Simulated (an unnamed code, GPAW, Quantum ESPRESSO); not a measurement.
# The (100) face of CsCl-type TiAl (slab Ti2Al3): surface electronic structure, part 4 of 8

How far below the vacuum do the levels of the (100) face of CsCl-type TiAl (slab Ti2Al3) lie, and where along the normal do they sit?

unnamed code, Quantum ESPRESSO 7.5 and GPAW 26.7.0; DFT, LDA, plane-wave PAW, default files, scalar-relativistic (the session's first sound run).

So far, work function, upper face (eV): step 3 (relaxing the atoms) 3.52; step 4 (layer-resolved bands, DOS and potential) 3.53.

### 6. Quantum ESPRESSO: planar potential

Level of this step: DFT, LDA, plane waves, ultrasoft GBRV pseudopotentials, scalar-relativistic (Quantum ESPRESSO).

pp.x writes the bare plus Hartree potential and average.x takes its planar mean, whose flat part in the vacuum is the vacuum level.

The input, pp.in:

```
&inputpp
  prefix = 'pes'
  outdir = './tmp'
  filplot = 'v.dat'
  plot_num = 11
/
```

The input, average.in:

```
1
v.dat
1.0
400
3
3.779
```

Launch:

```
OMP_NUM_THREADS=1 pp.x -in pp.in > pp.out
OMP_NUM_THREADS=1 average.x < average.in > average.out
```

What it wrote:

```text
[banner, memory and clock lines left out]
Program POST-PROC v.7.5 starts

          URL

     ./tmp/pes.save/

     IMPORTANT: XC functional enforced from input :
     Exchange-correlation= PZ
                           (   1   1   0   0   0   0   0)
     Any further DFT definition will be discarded
     Please, verify this is what you really want

     G-vector sticks info

     Check: negative core charge=   -0.000001

     negative rho (up, down):  2.864E-03 0.000E+00

     Calling punch_plot, plot_num =  11
     Writing data to file  v.dat
     Message from routine chdens:
     namelist plot not found or invalid, exiting
```

This step gave:

| Quantity | Value |
| --- | --- |
| work function, upper face | 3.541 eV |
| work function, lower face | 3.541 eV |

The planar mean, electrostatic potential oscillates, so the rows of the table below give means over windows of 1.58 Å about each position, cut where the curve ends. Its maxima inside the range that stand out by 2 % of the span (Å: eV): 7.9: -6.74, 9.5: -5.40, 10.9: -5.40, 12.5: -6.74. Its minima: 7.3: -9.37, 8.7: -14.0, 10.2: -9.17, 11.7: -14.0, 13.1: -9.37.

From the Fermi level. The planar mean, electrostatic potential by z; means over each step:

```
z (Å)  planar mean, electrostatic potential (eV)
 0.79                                       3.54
 2.37                                       3.54
 3.95                                       3.52
 5.53                                       2.69
 7.11                                      -6.19
 8.69                                      -10.1
10.27                                      -7.19
11.85                                      -10.2
13.43                                      -5.29
15.01                                       2.99
16.59                                       3.53
18.17                                       3.54
19.75                                       3.54
```

### 7. Projected DOS and spectra

projwfc.x splits the states by atom and shell, which the spectra need, since each shell has its own cross section.

The input, projwfc.in:

```
&projwfc
  prefix = 'pes'
  outdir = './tmp'
  filpdos = 'pes'
  ngauss = 0
  degauss = 0.01102
  DeltaE = 0.05
  Emin = -28.04
  Emax = 13.96
/
```

Launch:

```
OMP_NUM_THREADS=1 mpirun -n 8 projwfc.x -in projwfc.in > projwfc.out
```

What it wrote:

```text
[banner, memory and clock lines left out]
Program PROJWFC v.7.5 starts

          URL

     ./tmp/pes.save/

     IMPORTANT: XC functional enforced from input :
     Exchange-correlation= PZ
                           (   1   1   0   0   0   0   0)
     Any further DFT definition will be discarded
     Please, verify this is what you really want

     Check: negative core charge=   -0.000001

     negative rho (up, down):  2.864E-03 0.000E+00

     Gaussian broadening (read from input): ngauss,degauss=   0    0.011020

     Calling projwave ....
     one sub-group per band group will be used

     linear algebra parallelized on   4 procs

  Problem Sizes
  natomwfc =           32
  nx       =           16
  nbnd     =           25
  nkstot   =           28
  npwx     =          781
  nkb      =           63

     Atomic states used for projection
     (read from pseudopotential files):

     state #   1: atom   1 (Al ), wfc  1 (l=0 m= 1)
     state #   2: atom   1 (Al ), wfc  2 (l=1 m= 1)
     state #   3: atom   1 (Al ), wfc  2 (l=1 m= 2)
     state #   4: atom   1 (Al ), wfc  2 (l=1 m= 3)
     state #   5: atom   2 (Ti ), wfc  1 (l=0 m= 1)
     state #   6: atom   2 (Ti ), wfc  2 (l=1 m= 1)
     state #   7: atom   2 (Ti ), wfc  2 (l=1 m= 2)
     state #   8: atom   2 (Ti ), wfc  2 (l=1 m= 3)
     state #   9: atom   2 (Ti ), wfc  3 (l=0 m= 1)
     state #  10: atom   2 (Ti ), wfc  4 (l=2 m= 1)
     state #  11: atom   2 (Ti ), wfc  4 (l=2 m= 2)
     state #  12: atom   2 (Ti ), wfc  4 (l=2 m= 3)
     state #  13: atom   2 (Ti ), wfc  4 (l=2 m= 4)
     state #  14: atom   2 (Ti ), wfc  4 (l=2 m= 5)
     state #  15: atom   3 (Al ), wfc  1 (l=0 m= 1)
     state #  16: atom   3 (Al ), wfc  2 (l=1 m= 1)
     state #  17: atom   3 (Al ), wfc  2 (l=1 m= 2)
     state #  18: atom   3 (Al ), wfc  2 (l=1 m= 3)
     state #  19: atom   4 (Ti ), wfc  1 (l=0 m= 1)
     state #  20: atom   4 (Ti ), wfc  2 (l=1 m= 1)
     state #  21: atom   4 (Ti ), wfc  2 (l=1 m= 2)
     state #  22: atom   4 (Ti ), wfc  2 (l=1 m= 3)
     state #  23: atom   4 (Ti ), wfc  3 (l=0 m= 1)
     state #  24: atom   4 (Ti ), wfc  4 (l=2 m= 1)
     state #  25: atom   4 (Ti ), wfc  4 (l=2 m= 2)
     state #  26: atom   4 (Ti ), wfc  4 (l=2 m= 3)
     state #  27: atom   4 (Ti ), wfc  4 (l=2 m= 4)
     state #  28: atom   4 (Ti ), wfc  4 (l=2 m= 5)
     state #  29: atom   5 (Al ), wfc  1 (l=0 m= 1)
     state #  30: atom   5 (Al ), wfc  2 (l=1 m= 1)
     state #  31: atom   5 (Al ), wfc  2 (l=1 m= 2)
     state #  32: atom   5 (Al ), wfc  2 (l=1 m= 3)

 k =   0.0000000000  0.0000000000  0.0000000000
==== e(   1) =   -54.18124 eV ====
     psi = 0.470*[#   5]+0.470*[#  19]+0.015*[#  15]+0.015*[#   2]+0.015*[#  30]
          +0.008*[#   1]+0.008*[#  29]
    |psi|^2 = 1.000
==== e(   2) =   -54.16790 eV ====
     psi = 0.456*[#   5]+0.456*[#  19]+0.058*[#  16]+0.008*[#   2]+0.008*[#  30]
          +0.005*[#   1]+0.005*[#  29]+0.002*[#   9]+0.002*[#  23]
    |psi|^2 = 1.000
==== e(   3) =   -30.88269 eV ====
     psi = 0.490*[#   6]+0.490*[#  20]+0.011*[#  15]+0.003*[#   1]+0.003*[#  29]

    |psi|^2 = 0.999
==== e(   4) =   -30.74991 eV ====
     psi = 0.494*[#   6]+0.494*[#  20]+0.004*[#   1]+0.004*[#  29]+0.002*[#  16]

    |psi|^2 = 0.999
==== e(   5) =   -30.69826 eV ====
     psi = 0.247*[#   7]+0.247*[#   8]+0.247*[#  21]+0.247*[#  22]+0.003*[#  17]
          +0.003*[#  18]
    |psi|^2 = 0.999
==== e(   6) =   -30.69826 eV ====
     psi = 0.247*[#   7]+0.247*[#   8]+0.247*[#  21]+0.247*[#  22]+0.003*[#  17]
          +0.003*[#  18]
    |psi|^2 = 0.999
==== e(   7) =   -30.68537 eV ====
     psi = 0.249*[#   7]+0.249*[#   8]+0.249*[#  21]+0.249*[#  22]+0.001*[#   3]
          +0.001*[#   4]+0.001*[#  31]+0.001*[#  32]
    |psi|^2 = 0.999
==== e(   8) =   -30.68537 eV ====
     psi = 0.249*[#   7]+0.249*[#   8]+0.249*[#  21]+0.249*[#  22]+0.001*[#   3]
          +0.001*[#   4]+0.001*[#  31]+0.001*[#  32]
    |psi|^2 = 0.999
==== e(   9) =    -7.04035 eV ====
     psi = 0.289*[#  15]+0.210*[#   9]+0.210*[#  23]+0.097*[#   1]+0.097*[#  29]
          +0.029*[#   2]+0.029*[#  30]+0.016*[#   5]+0.016*[#  19]
    |psi|^2 = 0.997
==== e(  10) =    -5.71148 eV ====
     psi = 0.247*[#   1]+0.247*[#  29]+0.203*[#  16]+0.128*[#   9]+0.128*[#  23]
          +0.013*[#   5]+0.013*[#  19]+0.004*[#  10]+0.004*[#  24]+0.002*[#   2]
          +0.002*[#  30]+0.002*[#   6]+0.002*[#  20]
    |psi|^2 = 0.998
==== e(  11) =    -3.87766 eV ====
     psi = 0.307*[#   1]+0.307*[#  29]+0.260*[#  15]+0.050*[#   2]+0.050*[#  30]
          +0.007*[#   6]+0.007*[#  20]
    |psi|^2 = 0.991
==== e(  12) =    -1.63448 eV ====
     psi = 0.191*[#   2]+0.191*[#  30]+0.164*[#  16]+0.117*[#   1]+0.117*[#  29]
          +0.084*[#  10]+0.084*[#  24]+0.009*[#   5]+0.009*[#  19]+0.007*[#   9]
          +0.007*[#  23]
    |psi|^2 = 0.980
==== e(  13) =    -0.01887 eV ====
     psi = 0.259*[#  10]+0.259*[#  24]+0.156*[#   2]+0.156*[#  30]+0.084*[#  15]
          +0.002*[#   5]+0.002*[#  19]+0.001*[#   9]+0.001*[#  23]+0.001*[#   6]
          +0.001*[#  20]
    |psi|^2 = 0.924
==== e(  14) =     0.61911 eV ====
     psi = 0.439*[#  13]+0.439*[#  27]
    |psi|^2 = 0.878
==== e(  15) =     1.12990 eV ====
     psi = 0.457*[#  13]+0.457*[#  27]
    |psi|^2 = 0.914
==== e(  16) =     2.33307 eV ====
     psi = 0.207*[#  11]+0.207*[#  12]+0.207*[#  25]+0.207*[#  26]+0.059*[#  17]
          +0.059*[#  18]+0.011*[#   3]+0.011*[#   4]+0.011*[#  31]+0.011*[#  32]

    |psi|^2 = 0.990
[...]
psi = 0.207*[#  11]+0.207*[#  12]+0.207*[#  25]+0.207*[#  26]+0.059*[#  17]
          +0.059*[#  18]+0.011*[#   3]+0.011*[#   4]+0.011*[#  31]+0.011*[#  32]

[...]
psi = 0.225*[#   2]+0.225*[#  30]+0.160*[#  10]+0.160*[#  24]+0.110*[#  15]
          +0.004*[#   5]+0.004*[#  19]
[...]
+0.025*[#   4]+0.025*[#  31]+0.025*[#  32]
[...]
+0.025*[#   4]+0.025*[#  31]+0.025*[#  32]
[...]
+0.010*[#   1]+0.010*[#  29]+0.001*[#   6]+0.001*[#   9]+0.001*[#  20]
          +0.001*[#  23]
[...]
psi = 0.490*[#  14]+0.490*[#  28]
[...]
psi = 0.493*[#  14]+0.493*[#  28]
[...]
+0.002*[#   2]+0.002*[#  30]
[...]
+0.018*[#   9]+0.018*[#  23]+0.007*[#   2]+0.007*[#  30]
[...]
k =   0.0000000000  0.0833333333  0.0000000000
[...]
+0.007*[#   1]+0.007*[#  29]+0.003*[#  17]+0.003*[#  18]+0.001*[#   3]
          +0.001*[#   4]+0.001*[#  31]+0.001*[#  32]
[...]
+0.002*[#  11]+0.002*[#  12]+0.002*[#  25]+0.002*[#  26]
[...]
+0.002*[#  19]
[...]
+0.012*[#  15]+0.012*[#  30]+0.001*[#   9]+0.001*[#  23]
[...]
+0.007*[#  31]+0.007*[#  32]
[...]
+0.006*[#  25]+0.006*[#  26]
[...]
+0.111*[#  26]
[...]
+0.001*[#  20]
[...]
+0.003*[#   2]+0.003*[#  30]+0.001*[#   5]+0.001*[#  19]
[...]
k =   0.0000000000  0.2500000000  0.0000000000
[...]
+0.002*[#  23]+0.001*[#   1]+0.001*[#  29]
[...]
+0.001*[#  29]
[...]
+0.003*[#   2]+0.003*[#  30]+0.002*[#   1]+0.002*[#  29]
[...]
+0.002*[#  31]+0.002*[#  32]
[...]
psi = 0.249*[#   7]+0.249*[#   8]+0.249*[#  21]+0.249*[#  22]
[...]
+0.002*[#   7]+0.002*[#   8]+0.002*[#  21]+0.002*[#  22]
[...]
+0.007*[#   1]+0.007*[#  29]+0.001*[#   5]+0.001*[#  19]
[...]
+0.126*[#  28]+0.070*[#  17]+0.070*[#  18]
[...]
+0.008*[#   9]+0.008*[#  23]+0.001*[#   5]+0.001*[#  19]
[...]
k =   0.0000000000  0.3333333333  0.0000000000
[...]
+0.002*[#   3]+0.002*[#   4]+0.002*[#  31]+0.002*[#  32]
[...]
+0.004*[#   2]+0.004*[#  30]+0.003*[#   1]+0.003*[#  29]
[...]
+0.003*[#   2]+0.003*[#  30]+0.002*[#   1]+0.002*[#  29]
[...]
psi = 0.249*[#   7]+0.249*[#   8]+0.249*[#  21]+0.249*[#  22]
[...]
psi = 0.249*[#   7]+0.249*[#   8]+0.249*[#  21]+0.249*[#  22]
[...]
+0.002*[#  21]+0.002*[#  22]+0.001*[#   6]+0.001*[#  20]
[...]
k =   0.0000000000  0.4166666667  0.0000000000
[...]
psi = 0.250*[#   7]+0.250*[#   8]+0.250*[#  21]+0.250*[#  22]
[...]
psi = 0.250*[#   7]+0.250*[#   8]+0.250*[#  21]+0.250*[#  22]
[...]
k =   0.0000000000 -0.5000000000  0.0000000000
[...]
psi = 0.250*[#   7]+0.250*[#   8]+0.250*[#  21]+0.250*[#  22]
[...]
psi = 0.250*[#   7]+0.250*[#   8]+0.250*[#  21]+0.250*[#  22]
[...]
psi = 0.237*[#  11]+0.237*[#  12]+0.237*[#  25]+0.237*[#  26]
[...]
psi = 0.242*[#  11]+0.242*[#  12]+0.242*[#  25]+0.242*[#  26]
[...]
k =   0.0833333333  0.0833333333  0.0000000000
[...]
k =   0.0833333333  0.1666666667  0.0000000000
[...]
psi = 0.249*[#   7]+0.249*[#   8]+0.249*[#  21]+0.249*[#  22]
[...]
k =   0.0833333333  0.2500000000  0.0000000000
[...]
psi = 0.249*[#   7]+0.249*[#   8]+0.249*[#  21]+0.249*[#  22]
[...]
k =   0.0833333333  0.3333333333  0.0000000000
[...]
psi = 0.249*[#   7]+0.249*[#   8]+0.249*[#  21]+0.249*[#  22]
[...]
k =   0.0833333333  0.4166666667  0.0000000000
[...]
psi = 0.249*[#   7]+0.249*[#   8]+0.249*[#  21]+0.249*[#  22]
[...]
psi = 0.249*[#   7]+0.249*[#   8]+0.249*[#  21]+0.249*[#  22]
[...]
k =   0.0833333333 -0.5000000000  0.0000000000
[...]
psi = 0.249*[#   7]+0.249*[#   8]+0.249*[#  21]+0.249*[#  22]
[...]
psi = 0.249*[#   7]+0.249*[#   8]+0.249*[#  21]+0.249*[#  22]
[...]
k =   0.1666666667  0.1666666667  0.0000000000
[...]
+0.011*[#  19]+0.004*[#   2]+0.004*[#  30]+0.003*[#  10]+0.003*
[... cut ...]
2986 eV ====
[...]
+0.001*[#   6]+0.001*[#  20]
[...]
+0.004*[#   6]+0.004*[#  20]
[...]
+0.002*[#   7]+0.002*[#   8]+0.002*[#  21]+0.002*[#  22]
[...]
+0.001*[#   6]+0.001*[#  13]+0.001*[#  20]+0.001*[#  27]
[...]
+0.004*[#   9]+0.004*[#  23]+0.002*[#  10]+0.002*[#  24]
[...]
+0.017*[#   1]+0.017*[#  29]+0.006*[#   2]+0.006*[#  30]
[...]
k =   0.1666666667  0.4166666667  0.0000000000
[...]
+0.006*[#  32]+0.003*[#  16]+0.002*[#   9]+0.002*[#  23]
[...]
+0.001*[#  31]+0.001*[#  32]
[...]
+0.002*[#  31]+0.002*[#  32]
[...]
+0.001*[#  13]+0.001*[#  27]
[...]
+0.001*[#  27]
[...]
+0.001*[#  20]
[...]
+0.001*[#  21]+0.001*[#  22]
[...]
+0.008*[#  27]
[...]
+0.010*[#  31]+0.010*[#  32]
[...]
+0.001*[#  19]+0.001*[#   1]+0.001*[#  29]
[...]
+0.001*[#  21]+0.001*[#  22]+0.001*[#  29]
[...]
+0.004*[#  13]+0.004*[#  27]+0.003*[#  15]
[...]
+0.001*[#  24]
[...]
+0.006*[#  27]+0.006*[#   9]+0.006*[#  23]
[...]
+0.004*[#  26]+0.001*[#   5]+0.001*[#  19]
[...]
+0.006*[#   2]+0.006*[#  30]+0.003*[#   1]+0.003*[#  29]
[...]
k =   0.1666666667 -0.5000000000  0.0000000000
[...]
+0.006*[#  32]+0.002*[#   9]+0.002*[#  23]
[...]
+0.001*[#   4]+0.001*[#  31]+0.001*[#  32]
[...]
+0.001*[#   4]+0.001*[#  31]+0.001*[#  32]
[...]
psi = 0.492*[#   6]+0.492*[#  20]+0.002*[#   7]+0.002*[#   8]+0.002*[#  21]
[...]
|psi|^2 = 0.999
==== e(   7) =   -30.72499 eV ====
     psi = 0.248*[#   7]+0.248*[#   8]+0.248*[#  21]+0.248*[#  22]+0.002*[#  17]
          +0.002*[#  18]
    |psi|^2 = 0.999
==== e(   8) =   -30.71119 eV ====
     psi = 0.247*[#   7]+0.247*[#   8]+0.247*[#  21]+0.247*[#  22]+0.004*[#   6]
          +0.004*[#  20]
    |psi|^2 = 0.999
==== e(   9) =    -3.82304 eV ====
     psi = 0.490*[#  15]+0.103*[#   1]+0.103*[#  29]+0.045*[#   2]+0.045*[#  30]
[...]
+0.006*[#  22]
    |psi|^2 = 0.993
==== e(  10) =    -2.80133 eV ====
     psi = 0.288*[#   1]+0.288*[#  29]+0.177*[#  16]+0.024*[#  14]+0.024*[#  28]
[...]
+0.016*[#  12]+0.016*[#  25]+0.016*[#  26]+0.012*[#   2]+0.012*[#  30]
          +0.004*[#   7]+0.004*[#   8]+0.004*[#  21]+0.004*[#  22]
    |psi|^2 = 0.996
==== e(  11) =    -2.34154 eV ====
     psi = 0.230*[#  17]+0.230*[#  18]+0.108*[#   9]+0.108*[#  23]+0.047*[#   3]
          +0.047*[#   4]+0.047*[#  31]+0.047*[#  32]+0.037*[#  13]+0.037*[#  27]
          +0.015*[#   5]+0.015*[#  19]+0.006*[#  10]+0.006*[#  24]+0.001*[#   7]
          +0.001*[#   8]+0.001*[#  21]+0.001*[#  22]+0.001*[#   6]+0.001*[#  11]
          +0.001*[#  12]+0.001*[#  20]+0.001*[#  25]+0.001*[#  26]
    |psi|^2 = 0.995
==== e(  12) =    -2.20388 eV ====
     psi = 0.226*[#   1]+0.226*[#  29]+0.092*[#  15]+0.080*[#  11]+0.080*[#  12]
          +0.080*[#  25]+0.080*[#  26]+0.021*[#   3]+0.021*[#   4]+0.021*[#  31]
          +0.021*[#  32]+0.017*[#  17]+0.017*[#  18]+0.003*[#  14]+0.003*[#  28]
          +0.001*[#   2]+0.001*[#  30]
    |psi|^2 = 0.992
==== e(  13) =    -1.00479 eV ====
     psi = 0.162*[#   3]+0.162*[#   4]+0.162*[#  31]+0.162*[#  32]+0.097*[#   9]
          +0.097*[#  23]+0.050*[#  13]+0.050*[#  27]+0.005*[#  11]+0.005*[#  12]
          +0.005*[#  25]+0.005*[#  26]+0.005*[#   5]+0.005*[#  19]+0.002*[#   6]
          +0.002*[#  20]
    |psi|^2 = 0.983
==== e(  14) =     0.04505 eV ====
     psi = 0.137*[#   3]+0.137*[#
```

Numbers from this step:

```yaml
share_of_occupied_states_in_no_projected_shell: 0.0242 of the occupied states in the window
dos_at_the_fermi_level: 5.756 states/eV/cell
```

This run's widths, added to any smearing of the DOS itself: Gaussian 0.45 eV, Lorentzian 0.2 eV plus 0.03 an eV of depth. The intensity by binding energy, zero at the Fermi level; values in % of the maximum within 13 eV:

```
binding energy (eV)  21.2 eV  150 eV  1486.7 eV  8047.8 eV
               -1.0     2.97    2.84       2.51       1.22
               -0.5     9.29    8.68       6.55       2.65
                0.0     64.0    58.9       40.0       14.1
                0.5     77.4    71.8       47.5       13.6
                1.0     88.1    84.1       60.3       16.1
                1.5     99.7    99.4       84.2       29.1
                2.0     77.9    79.8       79.1       36.9
                2.5     40.7    43.3       56.4       37.4
                3.0     28.8    31.7       53.3       42.0
                3.5     19.4    21.9       46.1       39.8
                4.0     18.8    21.7       58.8       54.1
                4.5     22.0    26.2       85.6       80.9
                5.0     17.6    23.1       96.9       94.9
                5.5     13.4    19.3       98.0       99.0
                6.0     8.40    13.4       79.2       83.2
                6.5     5.30    9.29       60.6       66.5
                7.0     3.71    7.09       50.8       58.1
                7.5     2.71    5.45       42.3       49.9
                8.0     1.80    3.67       30.2       36.6
                8.5     1.33    2.71       23.8       29.8
                9.0    0.846    1.64       14.2       18.0
                9.5    0.444   0.723       4.98       6.03
               10.0    0.310   0.448       2.45       2.82
               10.5    0.248   0.339       1.63       1.81
```

Spectra as before, but with a recipe of its own (widths, and in some runs the light), which changes peak heights and what is resolved: Gaussian 0.45 eV, Lorentzian 0.2 eV plus 0.03 times the binding energy, unpolarised light, analyser at 54.7°, emission 30° from the normal, Fermi edge at 20 K; some photon energies differ too.

[end of part 4 of 8]

[Logs are printed without paths, hosts, clocks, repeated set-up lines and the standing remarks that a program may print on its own settings, such as how far it seeks lower states.]

[Hosts, paths, dates, database ids (printed as entryN), source tags and the programs' standing remarks are cut or masked in the printed files.]

[Maps of the electrostatic potential energy from the unnamed code leave out the sawtooth potential of an applied field or a dipole correction, so their vacuum need not be flat; work functions include it.]
